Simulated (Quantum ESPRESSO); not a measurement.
# RbH: band edges, effective masses and transport, part 4 of 5

How do electrons and holes move in RbH? Find the band edges, their curvature and the transport coefficients against doping.

Quantum ESPRESSO 7.5; DFT LDA, scalar-relativistic, plane waves, PseudoDojo norm-conserving pseudopotentials.

So far, gap on the ground-state mesh (eV): step 2 (a first look on a coarse mesh) 2.54; step 3 (relaxing cell and atoms, occupations fixed, SCF threshold …) 2.43. The relaxed cell has a = 5.786 Å (conventional setting).

The database entry behind the starting cell differs from later determinations by our own check (0.1 to 0.3 % short, probably kX units), so it need not match the best structure at ambient conditions.

## Step 6: Bands along a path

Eigenvalues along a path through the zone show the dispersion between the points of the mesh.

A path through the symmetry points, for the eye.

Contents of bands.in:

```
&CONTROL
  verbosity = 'high'
  calculation = 'bands'
  prefix      = 'x'
  outdir      = './tmp'
  pseudo_dir  = './pseudo'
/
&SYSTEM
  nbnd = 13
  ibrav       = 0
  nat         = 2
  ntyp        = 2
  ecutwfc     = 74.0
  occupations = 'fixed'
/
&ELECTRONS
  diago_full_acc = .true.
  diago_thr_init = 1.0d-9
  conv_thr         = 1.0d-12
  mixing_beta      = 0.7
  electron_maxstep = 100
/
ATOMIC_SPECIES
 Rb     85.4678  Rb.upf
 H       1.0080  H.upf
CELL_PARAMETERS angstrom
     0.000000000    2.892979082    2.892979082
     2.892979082    0.000000000    2.892979082
     2.892979082    2.892979082    0.000000000
ATOMIC_POSITIONS crystal
 Rb     0.000000000   0.000000000   0.000000000
 H      0.500000000   0.500000000   0.500000000
K_POINTS crystal
 50
   0.000000000  0.000000000  0.000000000 1
   0.062500000  0.000000000  0.062500000 1
   0.125000000  0.000000000  0.125000000 1
   0.187500000  0.000000000  0.187500000 1
   0.250000000  0.000000000  0.250000000 1
   0.312500000  0.000000000  0.312500000 1
   0.375000000  0.000000000  0.375000000 1
   0.437500000  0.000000000  0.437500000 1
      [... 42 more points cut here ...]
```

Command:

```sh
> OMP_NUM_THREADS=1 mpirun -n 4 pw.x -nk 4 -in bands.in > bands.out
```

The program printed:

```text
[banner, memory and clock lines left out]
Program PWSCF v.7.5

     Atomic positions and unit cell read from directory:
     ./tmp/x.save/

     Message from routine setup:
     using ibrav=0 with symmetry is DISCOURAGED, use correct ibrav instead

     G-vector sticks info

     bravais-lattice index     =            0
     lattice parameter (alat)  =       7.7314  a.u.
     unit-cell volume          =     326.7853 (a.u.)^3
     number of atoms/cell      =            2
     number of atomic types    =            2
     number of electrons       =        10.00
     number of Kohn-Sham states=           13
     kinetic-energy cutoff     =      74.0000  Ry
     charge density cutoff     =     296.0000  Ry
     Exchange-correlation= SLA  PW   NOGX NOGC
                           (   1   4   0   0   0   0   0)

     celldm(1)=   7.731418  celldm(2)=   0.000000  celldm(3)=   0.000000
     celldm(4)=   0.000000  celldm(5)=   0.000000  celldm(6)=   0.000000

     crystal axes: (cart. coord. in units of alat)
               a(1) = (   0.000000   0.707107   0.707107 )
               a(2) = (   0.707107   0.000000   0.707107 )
               a(3) = (   0.707107   0.707107   0.000000 )

     reciprocal axes: (cart. coord. in units 2 pi/alat)
               b(1) = ( -0.707107  0.707107  0.707107 )
               b(2) = (  0.707107 -0.707107  0.707107 )
               b(3) = (  0.707107  0.707107 -0.707107 )

     PseudoPot. # 1 for Rb read from file:
     ./pseudo/Rb.upf
     Pseudo is Norm-conserving + core correction, Zval =  9.0
     Using radial grid of 2226 points,  6 beta functions with:
                l(1) =   0
                l(2) =   0
                l(3) =   1
                l(4) =   1
                l(5) =   2
                l(6) =   2

     PseudoPot. # 2 for H  read from file:
     ./pseudo/H.upf
     Pseudo is Norm-conserving, Zval =  1.0
     Using radial grid of 1180 points,  3 beta functions with:
                l(1) =   0
                l(2) =   0
                l(3) =   1

     atomic species   valence    mass     pseudopotential
     Rb                9.00    85.46780     Rb( 1.00)
     H                 1.00     1.00800     H ( 1.00)

     48 Sym. Ops., with inversion, found

   Cartesian axes

     site n.     atom                  positions (alat units)
         1        Rb     tau(   1) = (   0.0000000   0.0000000   0.0000000  )
         2        H      tau(   2) = (   0.7071068   0.7071068   0.7071068  )

   Crystallographic axes

     site n.     atom                  positions (cryst. coord.)
         1        Rb     tau(   1) = (  0.0000000  0.0000000  0.0000000  )
         2        H      tau(   2) = (  0.5000000  0.5000000  0.5000000  )

     number of k points=    50
                       cart. coord. in units 2pi/alat
        k(    1) = (   0.0000000   0.0000000   0.0000000), wk =   0.0400000
        k(    2) = (   0.0000000   0.0883883   0.0000000), wk =   0.0400000
        k(    3) = (   0.0000000   0.1767767   0.0000000), wk =   0.0400000
        k(    4) = (  -0.0000000   0.2651650   0.0000000), wk =   0.0400000
        k(    5) = (   0.0000000   0.3535534   0.0000000), wk =   0.0400000
        k(    6) = (   0.0000000   0.4419417  -0.0000000), wk =   0.0400000
        [...]

                       cryst. coord.
        k(    1) = (   0.0000000   0.0000000   0.0000000), wk =   0.0400000
        k(    2) = (   0.0625000   0.0000000   0.0625000), wk =   0.0400000
        k(    3) = (   0.1250000   0.0000000   0.1250000), wk =   0.0400000
        k(    4) = (   0.1875000   0.0000000   0.1875000), wk =   0.0400000
        k(    5) = (   0.2500000   0.0000000   0.2500000), wk =   0.0400000
        k(    6) = (   0.3125000   0.0000000   0.3125000), wk =   0.0400000
        [...]

     Dense  grid:    27989 G-vectors     FFT dimensions: (  45,  45,  45)

     Dynamical RAM for                 wfc:       0.70 MB

     Dynamical RAM for     wfc (w. buffer):       0.70 MB

     Dynamical RAM for           str. fact:       0.85 MB

     Dynamical RAM for           local pot:       0.00 MB

     Dynamical RAM for          nlocal pot:       1.23 MB

     Dynamical RAM for                qrad:       2.76 MB

     Dynamical RAM for          rho,v,vnew:       3.37 MB

     Dynamical RAM for           G-vectors:       1.82 MB

     Dynamical RAM for          h,s,v(r/c):       0.03 MB

     Dynamical RAM for          <psi|beta>:       0.00 MB

     Dynamical RAM for                 psi:       1.39 MB

     Dynamical RAM for                hpsi:       1.39 MB

     Dynamical RAM for      wfcinit/wfcrot:       1.40 MB

     The potential is recalculated from file :
     ./tmp/x.save/charge-density

     Starting wfcs are    6 randomized atomic wfcs +    7 random wfcs

     Band Structure Calculation
     Davidson diagonalization with overlap

     Computing kpt #:     1  of    13 on this pool

     Computing kpt #:     2  of    13 on this pool

     Computing kpt #:     3  of    13 on this pool

     Computing kpt #:     4  of    13 on this pool

     Computing kpt #:     5  of    13 on this pool

     Computing kpt #:     6  of    13 on this pool

     Computing kpt #:     7  of    13 on this pool

     Computing kpt #:     8  of    13 on this pool

     Computing kpt #:     9  of    13 on this pool

     Computing kpt #:    10  of    13 on this pool

     Computing kpt #:    11  of    13 on this pool

     Computing kpt #:    12  of    13 on this pool

     Computing kpt #:    13  of    13 on this pool

     ethr =  1.00E-09,  avg # of iterations = 34.6

     End of band structure calculation

          k = 0.0000 0.0000 0.0000 (  3527 PWs)   bands (ev):

   -23.1904  -6.9877  -6.9877  -6.9877   0.6399   9.6061   9.6061   9.6061
    10.0735  11.6960  11.6960  13.7765  14.7755

          k = 0.0000 0.0884 0.0000 (  3515 PWs)   bands (ev):

   -23.1871  -7.0211  -6.9971  -6.9971   0.7346   9.4079   9.6492   9.6492
     9.8541  11.3963  11.7428  14.1003  14.8920

          k = 0.0000 0.1768 0.0000 (  3539 PWs)   bands (ev):

   -23.1775  -7.1113  -7.0239  -7.0239   0.9928   8.9488   9.1618   9.7819
     9.7819  11.2399  11.8806  14.9340  15.2175

          k =-0.0000 0.2652 0.0000 (  3531 PWs)   bands (ev):

   -23.1632  -7.2343  -7.0636  -7.0636   1.3404   8.3754   8.4238  10.0124
    10.0124  11.4048  12.1007  15.6592  15.6592

     [... levels at further points cut ...]
          k = 0.0000 0.7071 0.0000 (  3490 PWs)   bands (ev):

   -23.1023  -7.6352  -7.2290  -7.2290   1.8721   6.9978   8.4283  12.1989
    12.1989  12.7366  13.3388  13.9157  13.9157

     XML data file, pseudopotentials, collected wavefunctions
```

Wall time 9.2 s (4 MPI ranks of Arm Neoverse V1, shared host); peak memory 0.08 GiB; 37 s of CPU time.

Electronic bands along the path, in eV, zero at the Fermi or highest occupied level of the dense run; v1 is the highest filled band, c1 the lowest empty one:

```
    point     v1    c1    c2    c3     c4
        Γ  -2.32  6.65  6.65  6.65   7.12
  halfway  -1.29  4.88  4.98  7.39   7.39
        X  -1.08  4.04  5.47  9.24   9.24
  halfway  -0.96  4.11  5.34  8.25   8.45
        U  -0.67  4.04  5.07  7.54   7.93
jump to K  -0.67  4.04  5.07  7.54   7.93
  halfway  -1.01  4.32  5.06  6.90   7.65
        Γ  -2.32  6.65  6.65  6.65   7.12
  halfway  -1.33  4.36  6.63  6.63   7.04
        L   0.00  2.43  6.03  6.03   8.17
  halfway  -0.32  3.30  5.19  6.60   9.23
        W  -0.63  4.69  4.69  6.12  10.33
  halfway  -0.87  4.22  5.22  7.14   9.57
        X  -1.08  4.04  5.47  9.24   9.24
```

The electronic bands as a text plot (rows in eV, shown from -2.3 to 6.8 only):

```
    6.6 |++++               ++++     ++++++++         +++
    6.3 |  ++                        +       ++++ ++++   ++++
    5.9 |  ++                      ++    ++      ++++
    5.5 |    +       +++         ++                  +        +++
    5.1 |     ++  +++   +++     +++        +          ++    ++
    4.7 |     ++++         +++++                        ++++
    4.3 |         +             +           +            +  ++
    4.0 |          +++++++++  ++                        +     +++
    3.6 |                   ++               ++        +
    3.2 |                                      +      +
    2.8 |                                           ++
    2.4 |                                       ++++
    2.1 |
    1.7 |
    1.3 |
    0.9 |
    0.5 |
    0.2 |                                        ***
   -0.2 |                   **                  *   ***
   -0.6 |                ***  **               *       ******
   -1.0 |       *********       *            **              ****
   -1.4 |     **                 **         *
   -1.7 |    *                     **      *
   -2.1 |****                        ******
         Γ           X  U|K            Γ         L        W     X
```

On this path the gap is direct, 2.43 eV, with the valence top at L and the conduction bottom at L.

## Step 7: Effective masses

The curvature is taken from levels at small steps around each extremum, in 13 directions and at two step lengths.

Changes to bands.in since step 6:

```diff
@@ -33,11 +33,11 @@
 K_POINTS crystal
- 50
-   0.000000000  0.000000000  0.000000000 1
-   0.062500000  0.000000000  0.062500000 1
-   0.125000000  0.000000000  0.125000000 1
-   0.187500000  0.000000000  0.187500000 1
-   0.250000000  0.000000000  0.250000000 1
-   0.312500000  0.000000000  0.312500000 1
-   0.375000000  0.000000000  0.375000000 1
-   0.437500000  0.000000000  0.437500000 1
-      [... 42 more points cut here ...]
+ 106
+   0.000000000  0.000000000 -0.500000000 1
+   0.000000000  0.018417277 -0.481582723 1
+   0.018417277  0.000000000 -0.481582723 1
+   0.018417277  0.018417277 -0.500000000 1
+   0.013022981  0.013022981 -0.473954037 1
+  -0.013022981  0.013022981 -0.500000000 1
+   0.013022981  0.026045963 -0.486977019 1
+  -0.013022981  0.000000000 -0.486977019 1
+      [... 98 more points cut here ...]
```

The program printed:

```text
[banner, memory and clock lines left out]
Program PWSCF v.7.5

     Atomic positions and unit cell read from directory:
     ./tmp/x.save/

     Message from routine setup:
     using ibrav=0 with symmetry is DISCOURAGED, use correct ibrav instead

     G-vector sticks info

     bravais-lattice index     =            0
     lattice parameter (alat)  =       7.7314  a.u.
     unit-cell volume          =     326.7853 (a.u.)^3
     number of atoms/cell      =            2
     number of atomic types    =            2
     number of electrons       =        10.00
     number of Kohn-Sham states=           13
     kinetic-energy cutoff     =      74.0000  Ry
     charge density cutoff     =     296.0000  Ry
     Exchange-correlation= SLA  PW   NOGX NOGC
                           (   1   4   0   0   0   0   0)

     celldm(1)=   7.731418  celldm(2)=   0.000000  celldm(3)=   0.000000
     celldm(4)=   0.000000  celldm(5)=   0.000000  celldm(6)=   0.000000

     crystal axes: (cart. coord. in units of alat)
               a(1) = (   0.000000   0.707107   0.707107 )
               a(2) = (   0.707107   0.000000   0.707107 )
               a(3) = (   0.707107   0.707107   0.000000 )

     reciprocal axes: (cart. coord. in units 2 pi/alat)
               b(1) = ( -0.707107  0.707107  0.707107 )
               b(2) = (  0.707107 -0.707107  0.707107 )
               b(3) = (  0.707107  0.707107 -0.707107 )

     PseudoPot. # 1 for Rb read from file:
     ./pseudo/Rb.upf
     Pseudo is Norm-conserving + core correction, Zval =  9.0
     Using radial grid of 2226 points,  6 beta functions with:
                l(1) =   0
                l(2) =   0
                l(3) =   1
                l(4) =   1
                l(5) =   2
                l(6) =   2

     PseudoPot. # 2 for H  read from file:
     ./pseudo/H.upf
     Pseudo is Norm-conserving, Zval =  1.0
     Using radial grid of 1180 points,  3 beta functions with:
                l(1) =   0
                l(2) =   0
                l(3) =   1

     atomic species   valence    mass     pseudopotential
     Rb                9.00    85.46780     Rb( 1.00)
     H                 1.00     1.00800     H ( 1.00)

     48 Sym. Ops., with inversion, found

   Cartesian axes

     site n.     atom                  positions (alat units)
         1        Rb     tau(   1) = (   0.0000000   0.0000000   0.0000000  )
         2        H      tau(   2) = (   0.7071068   0.7071068   0.7071068  )

   Crystallographic axes

     site n.     atom                  positions (cryst. coord.)
         1        Rb     tau(   1) = (  0.0000000  0.0000000  0.0000000  )
         2        H      tau(   2) = (  0.5000000  0.5000000  0.5000000  )

     number of k points=   106
                       cart. coord. in units 2pi/alat
        k(    1) = (  -0.3535534  -0.3535534   0.3535534), wk =   0.0188679
        k(    2) = (  -0.3275074  -0.3535534   0.3535534), wk =   0.0188679
        k(    3) = (  -0.3535534  -0.3275074   0.3535534), wk =   0.0188679
        k(    4) = (  -0.3535534  -0.3535534   0.3795994), wk =   0.0188679
        k(    5) = (  -0.3351361  -0.3351361   0.3535534), wk =   0.0188679
        k(    6) = (  -0.3351361  -0.3719707   0.3535534), wk =   0.0188679
        [...]

                       cryst. coord.
        k(    1) = (  -0.0000000  -0.0000000  -0.5000000), wk =   0.0188679
        k(    2) = (  -0.0000000   0.0184173  -0.4815827), wk =   0.0188679
        k(    3) = (   0.0184173  -0.0000000  -0.4815827), wk =   0.0188679
        k(    4) = (   0.0184173   0.0184173  -0.5000000), wk =   0.0188679
        k(    5) = (   0.0130230   0.0130230  -0.4739540), wk =   0.0188679
        k(    6) = (  -0.0130230   0.0130230  -0.5000000), wk =   0.0188679
        [...]

     Dense  grid:    27989 G-vectors     FFT dimensions: (  45,  45,  45)

     Dynamical RAM for                 wfc:       0.70 MB

     Dynamical RAM for     wfc (w. buffer):       0.70 MB

     Dynamical RAM for           str. fact:       0.85 MB

     Dynamical RAM for           local pot:       0.00 MB

     Dynamical RAM for          nlocal pot:       1.23 MB

     Dynamical RAM for                qrad:       2.76 MB

     Dynamical RAM for          rho,v,vnew:       3.37 MB

     Dynamical RAM for           G-vectors:       1.82 MB

     Dynamical RAM for          h,s,v(r/c):       0.03 MB

     Dynamical RAM for          <psi|beta>:       0.00 MB

     Dynamical RAM for                 psi:       1.39 MB

     Dynamical RAM for                hpsi:       1.39 MB

     Dynamical RAM for      wfcinit/wfcrot:       1.40 MB

     The potential is recalculated from file :
     ./tmp/x.save/charge-density

     Starting wfcs are    6 randomized atomic wfcs +    7 random wfcs

     Band Structure Calculation
     Davidson diagonalization with overlap

     Computing kpt #:     1  of    27 on this pool

     Computing kpt #:     2  of    27 on this pool

     Computing kpt #:     3  of    27 on this pool

     Computing kpt #:     4  of    27 on this pool

     Computing kpt #:     5  of    27 on this pool

     Computing kpt #:     6  of    27 on this pool

     Computing kpt #:     7  of    27 on this pool

     Computing kpt #:     8  of    27 on this pool

     Computing kpt #:     9  of    27 on this pool

     Computing kpt #:    10  of    27 on this pool

     Computing kpt #:    11  of    27 on this pool

     Computing kpt #:    12  of    27 on this pool

     Computing kpt #:    13  of    27 on this pool

     Computing kpt #:    14  of    27 on this pool

     Computing kpt #:    15  of    27 on this pool

     Computing kpt #:    16  of    27 on this pool

[...]
Computing kpt #:    20  of    27 on this pool

     Computing kpt #:    21  of    27 on this pool

     Computing kpt #:    22  of    27 on this pool

     Computing kpt #:    23  of    27 on this pool

     Computing kpt #:    24  of    27 on this pool

     Computing kpt #:    25  of    27 on this pool

     Computing kpt #:    26  of    27 on this pool

     Computing kpt #:    27  of    27 on this pool

     ethr =  1.00E-09,  avg # of iterations = 38.5

     End of band structure calculation

          k =-0.3536-0.3536 0.3536 (  3498 PWs)   bands (ev):

   -23.1235  -7.7470  -7.0697  -7.0697   2.9567   5.3825   8.9879   8.9879
    11.1224  13.2876  13.2876  14.2217  16.3223

          k =-0.3275-0.3536 0.3536 (  3514 PWs)   bands (ev):

   -23.1235  -7.7451  -7.0716  -7.0697   2.9480   5.3966   8.9784   8.9941
    11.1295  13.2524  13.2978  14.2157  16.3369

          k =-0.3536-0.3275 0.3536 (  3514 PWs)   bands (ev):

   -23.1235  -7.7451  -7.0716  -7.0697   2.9480   5.3966   8.9784   8.9941
    11.1295  13.2524  13.2978  14.2157  16.3369

          k =-0.3536-0.3536 0.3796 (  3514 PWs)   bands (ev):

   -23.1235  -7.7451  -7.0716  -7.0697   2.9480   5.3966   8.9784   8.9941
    11.1295  13.2524  13.2978  14.2157  16.3369

     [... levels at further points cut ...]
          k =-0.3235-0.3836 0.3235 (  3518 PWs)   bands (ev):

   -23.1231  -7.7408  -7.0779  -7.0726   2.9333   5.4295   8.9274   9.0200
    11.1864  13.2436  13.2934  14.1472  16.3199

     XML data file, pseudopotentials, collected wavefunctions
```

Run time: 18 s. Hardware: 4 MPI ranks; peak memory 0.08 GiB; 73 s of CPU time.

Numbers from this step:

* gap: 2.426 eV
* least direct gap at the extrema: 2.426 eV

Principal masses from central differences at 0.008 and 0.03 1/Å; none where several bands meet, where no mass tensor could be fitted or where the gap at the point is too small for a parabola; 0.04 and 0.08 1/Å away from Γ, extrapolated to zero step, since the plane-wave count jumps with k. Band extrema:

```
      band  point  k1  k2    k3  valleys in the zone  degeneracy  E - E_VBM (eV)  direct gap there (eV)  m1 (m_e)  m2 (m_e)  m3 (m_e)  DOS mass of one valley (m_e)  conductivity mass (m_e)  non-parabolicity (1/eV)
conduction      L   0   0  -0.5                    4           1           2.426                  2.426     0.286     0.573     0.573                         0.454                    0.429                        -
   valence      L   0   0  -0.5                    4           1               0                  2.426     0.352      1.35      1.35                         0.863                    0.695                        -
```

Cartesian directions of the cell. Directional masses, by row:

```
      band  point  branch from the edge  offset from the edge (eV)  m along 100 (m_e)  m along 010 (m_e)  m along 001 (m_e)  m along 110 (m_e)  m along 101 (m_e)  m along 011 (m_e)  m along 111 (m_e)
conduction      L                     1                          0              0.429              0.429              0.429              0.343              0.573              0.573              0.515
   valence      L                     1                          0              0.695              0.695              0.695              0.468               1.35               1.35               1.03
```

Band alignment, in eV, zero at the valence-band maximum:

```
              energy (eV)
conduction L         2.43
   valence L         0.00
```

The refined gap is 2.426 eV, within a few meV of the value on the ground-state mesh.

(Part 4 of 5 ends here.)

[Launcher and loader lines and one remark on files are left out of these logs.]

[Logs are printed without paths, hosts, clocks, repeated set-up lines and the standing remarks that a program may print on its own settings, such as how far it seeks lower states.]

[Hosts, paths, dates, database ids (printed as entryN), source tags and the programs' standing remarks are cut or masked in the printed files.]
